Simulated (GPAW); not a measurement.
# Long-range kernel correction to the electronic dielectric function of corundum-type Ga₂O₃

I have a full linear-response calculation for α-Ga₂O₃, the corundum phase, with a bootstrap kernel, and I want to know whether its rise over the RPA makes sense. The question matters to anyone who takes a computed refractive index into the optical analysis of a film: the RPA leaves out the electron-hole attraction, and I need the size of that omission. The ions are held fixed throughout, so "static" means the electronic constant, without the lattice part that a capacitor would also feel.

## The kernel as a correction to the head

The response without the long-range Coulomb term obeys

χ̄ = χ₀ + χ₀(v̄ + f_xc)χ̄, with ε = 1 − v₀χ̄₀₀ and v₀ = 4π/q².

I let f_xc = −α/q² act on the head of the matrix alone, because that is where it diverges as q → 0. The RPA already contains v̄, so for the head

1/χ̄ = 1/χ̄_RPA − f_xc

holds exactly, and

ε − 1 = (ε_RPA − 1)/[1 − (α/4π)(ε_RPA − 1)].

The bootstrap condition f_xc = ε⁻¹(0)/χ₀(0) fixes the strength:

α/4π = 1/[ε(0)(ε_IP(0) − 1)],

where ε_IP is the independent-particle constant. The kernel depends on the ε it produces, which leads to a quadratic equation.

The starting structure came from the Materials Project. All values are for a field in the xy plane of the calculation.

| quantity | symbol | value | unit | origin |
| --- | --- | --- | --- | --- |
| origin of the cell | cell | relaxed in a database (semilocal DFT) | – | structure |
| k-point mesh of the calculation | k | 6×6×6 | – | setting of the run |
| cutoff for local fields | E_LF | 60 | eV | setting of the run |
| Lorentzian broadening of the spectrum | η | 0.1 | eV | setting of the run |
| least direct gap on the mesh, scissors shift included | E_g^dir | 3.878 | eV | computed [1] |
| scissors shift in both calculations | Δ | 1 | eV | chosen condition |
| static RPA dielectric constant with local fields | ε_RPA(0) | 3.900 | – | computed [2] |
| photon energy below the edge | E_b | 2.715 | eV | chosen condition |
| RPA ε₁ there | ε_RPA(E_b) | 4.227 | – | computed [2] |
| static constant without local fields (independent particles) | ε_IP(0) | 3.997 | – | computed [2] |

[1] Computed: GPAW 26.7.0, DFT, LDA, plane-wave PAW (GPAW data sets), scalar-relativistic, ground state.

[2] Computed: GPAW 26.7.0, DFT, LDA, plane-wave PAW (GPAW data sets), scalar-relativistic, linear-response TDDFT, optical limit.

## Zero frequency

The two susceptibilities, apart from the factor 4π, are

x = ε_RPA(0) − 1 = 3.900 − 1 = 2.900

x₀ = ε_IP(0) − 1 = 3.997 − 1 = 2.997

They are close, so I first set x₀ ≈ x. The loop then closes as (ε − 1)² = εx, with the larger root

ε⁽¹⁾(0) = 1 + x/2 + √(x²/4 + x) = 1 + 1.450 + √5.002 = 1 + 1.450 + 2.237 = 4.687

Dividing the same equation by ε gives something I had not expected to be so simple:

ε − ε_RPA = 1 − 1/ε.

In this approximation the rise always lies between zero and one, and for a constant between 4 and 5 it is about 0.8. The bootstrap condition largely prescribes the answer; the material enters only weakly.

Keeping x₀ separate, I have

x₀ε² − bε + x = 0, with b = x + x₀ + xx₀

b = 2.900 + 2.997 + 2.900 × 2.997 = 14.59

ε(0) = [b + √(b² − 4xx₀)]/(2x₀)

The product 4xx₀ is 34.77, the radicand is 178.1 and its root 13.35, so

ε(0) = (14.59 + 13.35)/(2 × 2.997) = 4.661

The rise over the RPA is

δε = 4.661 − 3.900 = 0.761

and the kernel strength, dimensionless in atomic units, is

α = 4π/[ε(0)x₀] = 4π/(4.661 × 2.997) = 0.900

## Below the edge

I keep this static α at 2.715 eV, in the blue and 1.163 eV below the least direct gap of the calculation. Absorption there comes only from the broadening and affects the real part in second order, so I use real numbers:

(α/4π)[ε_RPA(E_b) − 1] = 0.900 × 3.227/(4π) = 2.904/(4π) = 0.2311

ε(E_b) = 1 + 3.227/(1 − 0.2311) = 1 + 3.227/0.7689 = 5.197

n(E_b) = √5.197 = 2.280

The rise is now 5.197 − 4.227 = 0.970. It exceeds the static one because, to lowest order, it grows as the square of ε_RPA − 1.

A bound exciton would need the denominator to vanish below the edge, which requires

ε_c = 1 + 4π/α = 1 + 4π/0.900 = 15.0

The RPA value at 2.715 eV is far below this, and at a three-dimensional band edge ε_RPA stays finite. I therefore expect enhancement but no bound state. Even a larger static α could not give a series of them.

## Against the full matrix solution

| quantity | by hand | reference | unit | hand value less reference |
| --- | --- | --- | --- | --- |
| static constant, against the full matrix solution with the kernel on all reciprocal-lattice vectors | 4.661 | 4.668 (a) | – | −0.0070 (−0.1 %) |
| static constant with ε₀ ≈ ε_RPA, same reference | 4.687 | 4.668 (a) | – | +0.019 (+0.4 %) |
| rise over the RPA | 0.761 | 0.768 (a) | – | −0.0070 (−0.9 %) |
| ε₁ below the edge | 5.197 | 5.206 (a) | – | −0.0090 (−0.2 %) |

(a) Full calculation, as in [2].

The reference is computed too, with the same LDA states and the same scissors shift. It tests my reduction to the head, not the kernel's truth for real Ga₂O₃. The rise is the fairer test, since most of ε(0) was put in through ε_RPA, and it comes out 0.9 % low.

The static miss of 0.007 is larger than my rounding, which can cost about 0.002. Its sign fits the part I dropped: on finite reciprocal-lattice vectors the kernel opposes the Coulomb term and weakens the local fields. If it has the form −α/G² there, it removes a fraction α/4π, about 7 %, of that interaction. Local fields lower the constant by 3.997 − 3.900 = 0.097, so about 0.007 comes back in x. Differentiating the quadratic at fixed x₀ gives

dε/dx = [(1 + x₀)ε − 1]/(2x₀ε − b) ≈ 1.3,

hence an expected shortfall of about 0.009. This argument accounts for the sign and the size. The miss below the edge has the same sign, as it should.

The shorter formula errs upwards because the smaller x in the bootstrap denominator makes α too large. That adds 0.026 and overcompensates the missing 0.007. In a crystal with strong local fields I would not use it.

## What limits the result

For the rise, the limiting input is α, which here follows from a prescription and not from a calculated electron-hole interaction. From the closed form,

d ln(ε − ε_RPA)/d ln α = 1/[1 − (α/4π)(ε_RPA − 1)] ≈ 1.3

at both energies, so a 10 % change in α changes the rise by about 13 %.

For ε itself, ε_RPA matters more. The gap is still well below that of the real crystal despite the 1 eV shift, which makes ε_RPA too large. Against this, the sum over empty bands stops roughly 20 eV above the Fermi level, and the Ga 3d electrons are frozen in the core; the transitions left out make it too small. If the net error in ε_RPA − 1 were 10 %, roughly 0.3, and x₀ moved with it, ε(0) would shift by about the same 0.3, but the static rise by only 0.01 to 0.02.

The rise at 2.715 eV is less secure: with the wider real gap, this energy lies further from the edge, and the excess over the static rise should shrink.

So the rise in the full calculation makes sense: it is what the bootstrap condition demands of a crystal with this RPA constant, roughly 0.8 at zero frequency and somewhat more below the edge. Whether the real electron-hole attraction is this strong, the comparison cannot say.

Measured cost of this study's runs, whether or not they are used above (GPAW, LDA, Ga2O3, 10 atoms, k-mesh 6×6×6, cutoff 450 eV), all on 1 thread of Arm Neoverse V2, shared host:

| run | local-field cutoff | runs | wall time |
| --- | --- | --- | --- |
| SCF | – | 1 | 53 s |
| states at fixed density | – | 1 | 2 min |
| dielectric function | 60 eV | 2 | 30 s each |

Each time is that of one step. Some steps read the files of earlier runs, which need not all be listed here.
